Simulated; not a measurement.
## Moving the knobs of a GW run on MgO (Fm-3m)

A base run on MgO (Fm-3m), then changed inputs.

Main program and level: unnamed code; G0W0 on PBE, plane waves, PAW; PAW set soft_1.

### 1. The starting structure

Symmetry: Fm-3m, No. 225, cubic system. Conventional cell: a = 4.194 Å, b = 4.194 Å, c = 4.194 Å, α = 90.00°, β = 90.00°, γ = 90.00°. Nearest to Mg lie 6 O at 2.10 Å. Nearest to O lie 6 Mg at 2.10 Å. Farther neighbours and most contacts between anions are not listed.

Structure file:

```cif
data_structure
_symmetry_space_group_name_H-M 'P 1'
_symmetry_Int_Tables_number 1
_cell_length_a 2.9656
_cell_length_b 2.9656
_cell_length_c 2.9656
_cell_angle_alpha 60.000
_cell_angle_beta 60.000
_cell_angle_gamma 60.000
_cell_volume 18.44
loop_
_atom_site_label
_atom_site_type_symbol
_atom_site_fract_x
_atom_site_fract_y
_atom_site_fract_z
_atom_site_occupancy
Mg1 Mg 0.00000 0.00000 0.00000 1
O2 O 0.50000 0.50000 0.50000 1
```

The cell and positions are those that the Materials Project relaxed with its own functionals (PBE, PBE+U or r2SCAN), kept fixed.

### 2. The base run: 6×6×6 mesh, 41 empty bands, screening to 100 eV, PAW set soft_1 files

Now the one-shot GW correction: screening in the RPA, then the self-energy of the levels asked for. This step takes PAW set soft_1 files.

input.yaml

```yaml
crystal:
  lattice:
    - [0.0, 2.0970013927, 2.0970013927]
    - [2.0970013927, 0.0, 2.0970013927]
    - [2.0970013927, 2.0970013927, 0.0]
  atoms:
    - { symbol: Mg, position: [0.0, 0.0, 0.0] }
    - { symbol: O, position: [0.5, 0.5, 0.5] }
kpoints:
  mp_grid: { grid: [6, 6, 6] }
hamiltonian:
  xc: pbe
  pseudopotentials: { kind: paw, paw: { folder: soft_1 } }
scf:
  occupations: { method: fixed }
gw:
  n_empty_bands: 41
  ecut_chi: 100
  qp_bands: [v2, c2]
  qp_kpoints: band_edges
  screening: { model: contour_deformation }
```

On the command line:

```console
$ dft run input.yaml --threads 2 --pin off --max-ram 73728MiB --backend cuda --events-out ev --progress --plain --runs-dir out --devices 1 --max-vram 13GiB
```

Numbers of over 12 decimals in the logs are rounded to 6 here.

The log of the run:

```text
GPUs: using 1 of 1 available (devices: 1).
Engine: dft, x86_64-unknown-linux-gnu
Pseudopotentials: kind: paw
Pseudopotential: Mg, paw, valence charge 10, recommended cutoff 420 eV (normal), soft_1/Mg.paw
Pseudopotential: O, paw, valence charge 6, recommended cutoff 420 eV (normal), soft_1/O.paw
Functional definition: PBE
  parameter kappa = 0.804
  parameter beta = 0.066725
  exchange = pbe_x(kappa = kappa, mu = beta*pi^2/3)
  correlation = pbe_c(beta = beta)
device memory: the entry about to start is reckoned to put 0.4 GiB on a device that reports 53.1 GiB free (of which the cap on the GPU budget leaves the run 13.0 GiB)
GPU FFT provider: cuFFT
GPU libraries: cuBLAS 13.8.2, cuFFT 12.4.0, cuSOLVER 12.3.4
Crystal: 2 atoms, lattice volume = 18.443 Å³
Basis set: ecut = 420 eV, 339 PW (Γ)
Bands: 12, of which v1, the nominal top of the filled ones, is band 8 counted from 1 (7 counted from 0)
Symmetry: 48 space group operations
Space group: Fm-3m (ITA 225), of the structure as read, at distance tolerance 2.6e-5 Å
k-points: 16 of 216
Non-local potential: Mg, projectors of the file, l = 0: 3, l = 1: 2, l = 2: 1
Non-local potential: O, projectors of the file, l = 0: 2, l = 1: 2, l = 2: 1
PAW form: soft (Blöchl's): semilocal exchange-correlation on the pseudo side does not see the compensation charge
PAW one-centre angular grid: Mg, 110 points (default); XC on 64 Gauss nodes
PAW one-centre angular grid: O, 110 points (default); XC on 64 Gauss nodes
Initial density: superposition of atomic densities (chi_scale 0.1, normalization cell, long waves kept (reshape's long-wave potential 0.00 eV rms))
Initial wavefunctions: pseudopotential atomic-orbital guess
GPU buffer pool allocated for 8000 grid points (all kernels)
GPU transforms: local potential and band sums: pruned to the plane-wave sphere, on 20×20×20
Functional: x = pbe(κ = 0.804, μ = 0.219515), c = pbe(β = 0.066725)
SCF iter   1: F=—  HF=-2494.086149 eV  |F-HF|=—  |Δ(HF+E_count)|=         —  Δρ=7.13e-2  dr2=5.03e-1  ethr=3.10e-3  ⟨swp⟩=4.1  Hψ=1089  notcnv=0  defer=11
preconditioner: auto → none  [insulator: Δε(μ)=4.534 eV  Ē_g=18.511 eV  n_scr=8 (ndim 8)  ℏωp=24.5 eV  f_vac=0.000  ε∞_Penn≈2.7]
SCF iter   2: F=—  HF=-2494.070112 eV  |F-HF|=—  |Δ(HF+E_count)|=   1.60e-2  Δρ=2.86e-2  dr2=8.04e-2  ethr=3.10e-3  ⟨swp⟩=2.8  Hψ=418  notcnv=0  defer=26
SCF iter   3: F=—  HF=-2494.119430 eV  |F-HF|=—  |Δ(HF+E_count)|=   4.93e-2  Δρ=4.64e-3  dr2=2.51e-3  ethr=5.03e-4  ⟨swp⟩=2.4  Hψ=331  notcnv=0  defer=28
SCF iter   4: F=—  HF=-2494.122647 eV  |F-HF|=—  |Δ(HF+E_count)|=   3.22e-3  Δρ=2.78e-3  dr2=9.62e-4  ethr=1.57e-5  ⟨swp⟩=2.3  Hψ=336  notcnv=0  defer=30
[...]
Fermi energy:    8.216850 eV
--- Per-component energies (eV) ---
  E_band       = -290.998772
  E_kinetic    = 243.936855
  E_local      = -1684.899739  (includes V_loc(G=0)·N_el)
  E_nonlocal   = 246.938549
  E_hartree    = 558.948952
  E_xc         = -100.780749
  E_vxc        = -129.131321  (∫ρ·V_xc dr)
  E_paw        = -463.348354  (= ΣΔE_a)
  E_vpaw       = -85.745978  (= ΣTr[D̂ρ^β])
  E_aug_tail   = 0.000768  (compensation charges beyond the density's cutoff)
  E_ewald      = -1294.918655
  E_smearing   = -0.000000  (= −TS)
  E_closure    = -0.000000  (closes the sum)
  Σ components = -2494.122374   (vs F -2494.122374, Δ=0.00e0)
--- Band table (eV; the first three rows and the last of 16) ---
  k-point 0: bands = [... 4 lower, -9.0979, 8.2168, 8.2168, 8.2168, 13.0893, 24.1070, 24.1070, 24.1070]
  k-point 1: bands = [... 4 lower, -8.7986, 6.7034, 8.0404, 8.0404, 14.5075, 21.7676, 24.6906, 24.6906]
  k-point 2: bands = [... 4 lower, -8.1271, 4.5194, 7.7105, 7.7105, 16.0077, 20.6548, 24.9537, 24.9537]
  k-point 15: bands = [... 4 lower, -7.4723, 4.6430, 5.9642, 6.5349, 18.8406, 19.7990, 20.8196, 24.9274]
--- G₀W₀: contour deformation, 6 samples at zero and on the imaginary axis and 3 off it, 216 q-points, 41 empty bands' worth ---
  eigenvalues of the whole cell's RPA ε∞ on this k-mesh (on a slab, of 1 + 4πα/V) = 3.0511, 3.0511, 3.0511; static W/v taken at q = 0 is 0.327756
  gw.qp_kpoints: band_edges: 8 of 16 stored k-points solved, in 1 pass; an edge of the gap read off the rows below is read off those points alone
    valence top: of the k-points left out ik 7 came nearest to being solved in a further pass, in band 8 (counted from 1, as in the quasiparticle table): it holds the edge there only if its correction is more favourable than any solved in that band by at least 0.661 eV; those differ by 0.271 eV
    conduction bottom: of the k-points left out ik 5 came nearest to being solved in a further pass, in band 9 (counted from 1, as in the quasiparticle table): it holds the edge there only if its correction is more favourable than any solved in that band by at least 3.314 eV; those differ by 0.712 eV
    ik  band        ε_KS         Σx   Σc(E_QP)       V_xc       Z   E_QP_lin       E_QP  E_QP is
     0     7      8.2168   -26.4963     4.4074   -20.9598  0.7947     7.0765     7.0878  root
     0     8      8.2168   -26.4963     4.4074   -20.9598  0.7947     7.0765     7.0878  root
     0     9     13.0893   -10.1087    -3.6488   -14.9022  0.8490    14.2414    14.2340  root
     0    10     24.1070    -3.7241    -4.7656    -9.6550  0.8365    25.2856    25.2723  root
     1     7      8.0404   -26.3136     4.4387   -20.7084  0.7941     6.8616     6.8740  root
     1     8      8.0404   -26.3136     4.4387   -20.7084  0.7941     6.8616     6.8740  root
     1     9     14.5075   -10.9357    -3.6415   -15.8913  0.8401    15.8323    15.8216  root
     1    10     21.7676    -4.5727    -4.7074   -10.4363  0.8330    22.9378    22.9238  root
[...]
12     7      6.8616   -25.5506     4.6118   -19.5387  0.7899     5.4411     5.4615  root
    12     8      6.8616   -25.5506     4.6118   -19.5387  0.7899     5.4411     5.4615  root
    12     9     17.3852    -3.9266    -4.1317    -8.9522  0.8580    18.2844    18.2791  root
    12    10     18.3499    -7.3235    -4.3954   -13.0630  0.8544    19.7067    19.6939  root
[key lines of the parts left out:]
SCF converged after 6 iterations
Free energy (F): -2494.122374 eV
```

Wall time 6.5 s (1 × NVIDIA H100 80GB HBM3 (shared by 6 runs) with 2 threads of AMD EPYC 7R13 (Zen 3), shared host); peak memory 0.98 GiB.

Numbers from this step:

- bands summed: 49
- RPA ε∞ on this mesh (eigenvalues): 3.051, 3.051, 3.051
- plane waves in the screening matrix: 51
- q-points in the mesh: 216
- G0W0 gap on the mesh: 7.146 eV
- k of the valence top: 0, 0, 0
- k of the conduction bottom: 0, 0, 0
- starting gap on the mesh: 4.872 eV
- Z at the valence top: 0.7947
- Z at the conduction bottom: 0.8490
- least direct G0W0 gap on the computed points: 7.146 eV

The gap on the mesh goes from 4.87 eV to 7.15 eV, a correction of +2.27 eV. Between the two edge states, bare exchange in place of the xc potential would open the gap by 10.33 eV, and correlation takes back 8.06 eV.

### 3. Variant: other PAW set

This step: G0W0 on PBE, plane waves, PAW.

Changes to input.yaml since step 2:

```diff
@@ -12,3 +12,3 @@
   xc: pbe
-  pseudopotentials: { kind: paw, paw: { folder: soft_1 } }
+  pseudopotentials: { kind: paw, source: jth }
 scf:
```

The log of the run:

```text
Warning: <dir> the checks of this Mg dataset prove no rule for summing its radial tables, as where they were carried onto another mesh than they were made on, and Gregory's rule is taken, under which a leading mesh point left out moves its sums only by what lay on the interval it spanned. That does not make them correct, and they differ from Quantum ESPRESSO's on this file; a re-export a fraction of a mesh step off can move them. hamiltonian.pseudopotentials.radial_quadrature: simpson_from_first_knot sums it by `pw.x`'s rule; on a PAW file no value gives `pw.x`'s numbers. What more to know: hamiltonian.pseudopotentials.radial_quadrature, in the input reference
[...]
0     7      9.1546   -26.5016     4.4159   -20.9712  0.7941     8.0290     8.0401  root
     0     8      9.1546   -26.5016     4.4159   -20.9712  0.7941     8.0290     8.0401  root
     0     9     14.0144   -10.1017    -3.5964   -14.8971  0.8481    15.2215    15.2133  root
     0    10     25.0343    -3.4699    -4.7847    -9.5298  0.8349    26.3261    26.3095  root
     1     7      8.9770   -26.3119     4.4475   -20.7128  0.7934     7.8132     7.8253  root
     1     8      8.9770   -26.3119     4.4475   -20.7128  0.7934     7.8132     7.8253  root
     1     9     15.4356   -10.9246    -3.5958   -15.8850  0.8392    16.8119    16.8002  root
     1    10     22.7008    -4.4430    -4.7099   -10.3821  0.8315    23.9462    23.9301  root
[...]
12     7      7.7989   -25.5656     4.6195   -19.5592  0.7892     6.3919     6.4121  root
    12     8      7.7989   -25.5656     4.6195   -19.5592  0.7892     6.3919     6.4121  root
    12     9     18.3004    -3.7714    -4.1325    -8.8737  0.8568    19.2767    19.2703  root
    12    10     19.2742    -7.1470    -4.3222   -12.8689  0.8537    20.6881    20.6740  root
[key lines of the parts left out:]
SCF converged after 7 iterations
Free energy (F): -2494.134605 eV
Fermi energy:    9.154613 eV
```

Wall time 8.4 s (1 × NVIDIA H100 80GB HBM3 (shared by 6 runs) with 2 threads); peak memory 1 GiB.

The G0W0 gap on the mesh is 7.173 eV.

Against the base:

```csv
setting,base,variant
files,PAW set soft_1,JTH PAW
```

| quantity | variant | base |
| --- | --- | --- |
| starting gap on the mesh | 4.860 | 4.872 |
| G0W0 gap on the mesh | 7.173 | 7.146 |
| least direct G0W0 gap on the computed points | 7.173 | 7.146 |
| Z at the valence top | 0.794 | 0.795 |
| Z at the conduction bottom | 0.848 | 0.849 |

### 4. Variant: larger pair-density box

This step: G0W0 on PBE, plane waves, PAW; PAW set soft_1.

Changes to input.yaml since step 3:

```diff
@@ -12,3 +12,3 @@
   xc: pbe
-  pseudopotentials: { kind: paw, source: jth }
+  pseudopotentials: { kind: paw, paw: { folder: soft_1 } }
 scf:
@@ -21 +21,2 @@
   screening: { model: contour_deformation }
+  ecutfock_ratio: 2
```

The log of the run:

```text
GPUs: using 1 of 1 available (devices: 1).
[...]
GPU FFT provider: cuFFT
GPU libraries: cuBLAS 13.8.2, cuFFT 12.4.0, cuSOLVER 12.3.4
Crystal: 2 atoms, lattice volume = 18.443 Å³
Basis set: ecut = 420 eV, 339 PW (Γ)
Bands: 12, of which v1, the nominal top of the filled ones, is band 8 counted from 1 (7 counted from 0)
[... 1 set-up line as in the run before ...]
[...]
k-points: 16 of 216
[...]
GPU buffer pool allocated for 8000 grid points (all kernels)
[...]
SCF iter   1: F=—  HF=-2494.086149 eV  |F-HF|=—  |Δ(HF+E_count)|=         —  Δρ=7.13e-2  dr2=5.03e-1  ethr=3.10e-3  ⟨swp⟩=4.1  Hψ=1089  notcnv=0  defer=11
[...]
SCF iter   6: F=-2494.122374 eV  HF=-2494.122374 eV  |F-HF|=1.47e-8  |Δ(HF+E_count)|=   7.95e-6  Δρ=2.38e-5  dr2=3.19e-8  ethr=6.25e-10  ⟨swp⟩=3.9  Hψ=882  notcnv=0
SCF 1 converged in 6 iterations: F = -2494.122374 eV  dr2 = 3.19e-8
[...]
G₀W₀ screening: q 1/16
[...]
0     7      8.2168   -26.4963     4.4074   -20.9598  0.7947     7.0765     7.0878  root
     0     8      8.2168   -26.4963     4.4074   -20.9598  0.7947     7.0765     7.0878  root
     0     9     13.0893   -10.1087    -3.6488   -14.9022  0.8490    14.2414    14.2340  root
     0    10     24.1070    -3.7241    -4.7656    -9.6550  0.8365    25.2856    25.2723  root
     1     7      8.0404   -26.3136     4.4387   -20.7084  0.7941     6.8616     6.8740  root
     1     8      8.0404   -26.3136     4.4387   -20.7084  0.7941     6.8616     6.8740  root
     1     9     14.5075   -10.9357    -3.6415   -15.8913  0.8401    15.8323    15.8216  root
     1    10     21.7676    -4.5727    -4.7074   -10.4363  0.8330    22.9378    22.9238  root
[...]
12     7      6.8616   -25.5506     4.6118   -19.5387  0.7899     5.4411     5.4615  root
    12     8      6.8616   -25.5506     4.6118   -19.5387  0.7899     5.4411     5.4615  root
    12     9     17.3852    -3.9266    -4.1317    -8.9522  0.8580    18.2844    18.2791  root
    12    10     18.3499    -7.3235    -4.3954   -13.0630  0.8544    19.7067    19.6939  root
[key lines of the parts left out:]
SCF converged after 6 iterations
Free energy (F): -2494.122374 eV
Fermi energy:    8.216850 eV
```

Wall time 5.9 s (1 × NVIDIA H100 80GB HBM3 (shared by 6 runs) with 2 threads); peak memory 0.98 GiB.

The G0W0 gap on the mesh is 7.146 eV.

Against the base:

```
       setting  base  variant
ecutfock ratio     -        2
```

```csv
quantity,variant,base
starting gap on the mesh,4.872,4.872
G0W0 gap on the mesh,7.146,7.146
least direct G0W0 gap on the computed points,7.146,7.146
Z at the valence top,0.795,0.795
Z at the conduction bottom,0.849,0.849
```

### 5. Variant: plasmon pole at a typed frequency

Changes to input.yaml since step 4:

```diff
@@ -20,3 +20,3 @@
   qp_kpoints: band_edges
-  screening: { model: contour_deformation }
-  ecutfock_ratio: 2
+  screening: { model: godby_needs }
+  plasmon_pole_fit_frequency: 40
```

The log of the run:

```text
GPUs: using 1 of 1 available (devices: 1).
[...]
GPU FFT provider: cuFFT
GPU libraries: cuBLAS 13.8.2, cuFFT 12.4.0, cuSOLVER 12.3.4
Crystal: 2 atoms, lattice volume = 18.443 Å³
Basis set: ecut = 420 eV, 339 PW (Γ)
Bands: 12, of which v1, the nominal top of the filled ones, is band 8 counted from 1 (7 counted from 0)
[... 1 set-up line as in the run before ...]
[...]
k-points: 16 of 216
[...]
GPU buffer pool allocated for 8000 grid points (all kernels)
[...]
SCF iter   1: F=—  HF=-2494.086149 eV  |F-HF|=—  |Δ(HF+E_count)|=         —  Δρ=7.13e-2  dr2=5.03e-1  ethr=3.10e-3  ⟨swp⟩=4.1  Hψ=1089  notcnv=0  defer=11
[...]
SCF iter   6: F=-2494.122374 eV  HF=-2494.122374 eV  |F-HF|=1.47e-8  |Δ(HF+E_count)|=   7.95e-6  Δρ=2.38e-5  dr2=3.19e-8  ethr=6.25e-10  ⟨swp⟩=3.9  Hψ=882  notcnv=0
SCF 1 converged in 6 iterations: F = -2494.122374 eV  dr2 = 3.19e-8
[...]
G₀W₀ screening: q 1/16
[...]
0     7      8.2168   -26.4963     4.3946   -20.9598  0.8148     7.0686     7.0750  root
     0     8      8.2168   -26.4963     4.3946   -20.9598  0.8148     7.0686     7.0750  root
     0     9     13.0893   -10.1087    -3.6570   -14.9022  0.8616    14.2299    14.2259  root
     0    10     24.1070    -3.7241    -4.7004    -9.6550  0.8720    25.3493    25.3376  root
     1     7      8.0404   -26.3136     4.4213   -20.7084  0.8146     6.8495     6.8566  root
     1     8      8.0404   -26.3136     4.4213   -20.7084  0.8146     6.8495     6.8566  root
     1     9     14.5075   -10.9357    -3.6330   -15.8913  0.8545    15.8358    15.8301  root
     1    10     21.7676    -4.5727    -4.6539   -10.4363  0.8648    22.9910    22.9772  root
[...]
12     7      6.8616   -25.5506     4.5653   -19.5387  0.8132     5.4012     5.4150  root
    12     8      6.8616   -25.5506     4.5653   -19.5387  0.8132     5.4012     5.4150  root
    12     9     17.3852    -3.9266    -4.1471    -8.9522  0.8741    18.2654    18.2638  root
    12    10     18.3499    -7.3235    -4.4012   -13.0630  0.8827    19.7197    19.6882  root
[key lines of the parts left out:]
SCF converged after 6 iterations
Free energy (F): -2494.122374 eV
Fermi energy:    8.216850 eV
```

Wall time 4.7 s (1 × NVIDIA H100 80GB HBM3 (shared by 6 runs) with 2 threads); peak memory 0.95 GiB.

The G0W0 gap on the mesh is 7.151 eV.

Against the base:

| setting | base | variant |
| --- | --- | --- |
| frequency model | contour deformation | plasmon pole |
| plasmon pole fit frequency | - | 40 |

```
                                    quantity  variant   base
                    starting gap on the mesh    4.872  4.872
                        G0W0 gap on the mesh    7.151  7.146
least direct G0W0 gap on the computed points    7.151  7.146
                        Z at the valence top    0.815  0.795
                  Z at the conduction bottom    0.862  0.849
```

### 6. Results

- base: 7.15 eV, 6.5 s
- other PAW set: 7.17 eV, 8.4 s
- larger pair-density box: 7.15 eV, 5.9 s
- plasmon pole at a typed frequency: 7.15 eV, 4.7 s

What this shows: Other PAW set: the gap moves by +0.03 eV (the plane-wave cutoff goes from 420 to 1380 eV). Larger pair-density box: the gap moves by +0.00 eV. Plasmon pole at a typed frequency: the gap moves by +0.005 eV. The variant differs from the base in frequency model and plasmon pole fit frequency together, so the change can't be laid to one of them. All runs here use a coarse mesh and modest cutoffs; they test settings and are not final values.

[Paths, hosts, dates, memory and timing lines, banners, echoed tables and standing remarks are left out of the program output.]

[Logs are printed without paths, hosts, clocks, repeated set-up lines and the standing remarks that a program may print on its own settings, such as how far it seeks lower states.]

[Runs of the session that timed out or met a known fault of the program may be left out.]

[Cells called generated may have been cut or substituted from an entry of the Crystallography Open Database or the Materials Project.]

[Hosts, paths, dates, database ids (printed as entryN), source tags and the programs' standing remarks are cut or masked in the printed files.]
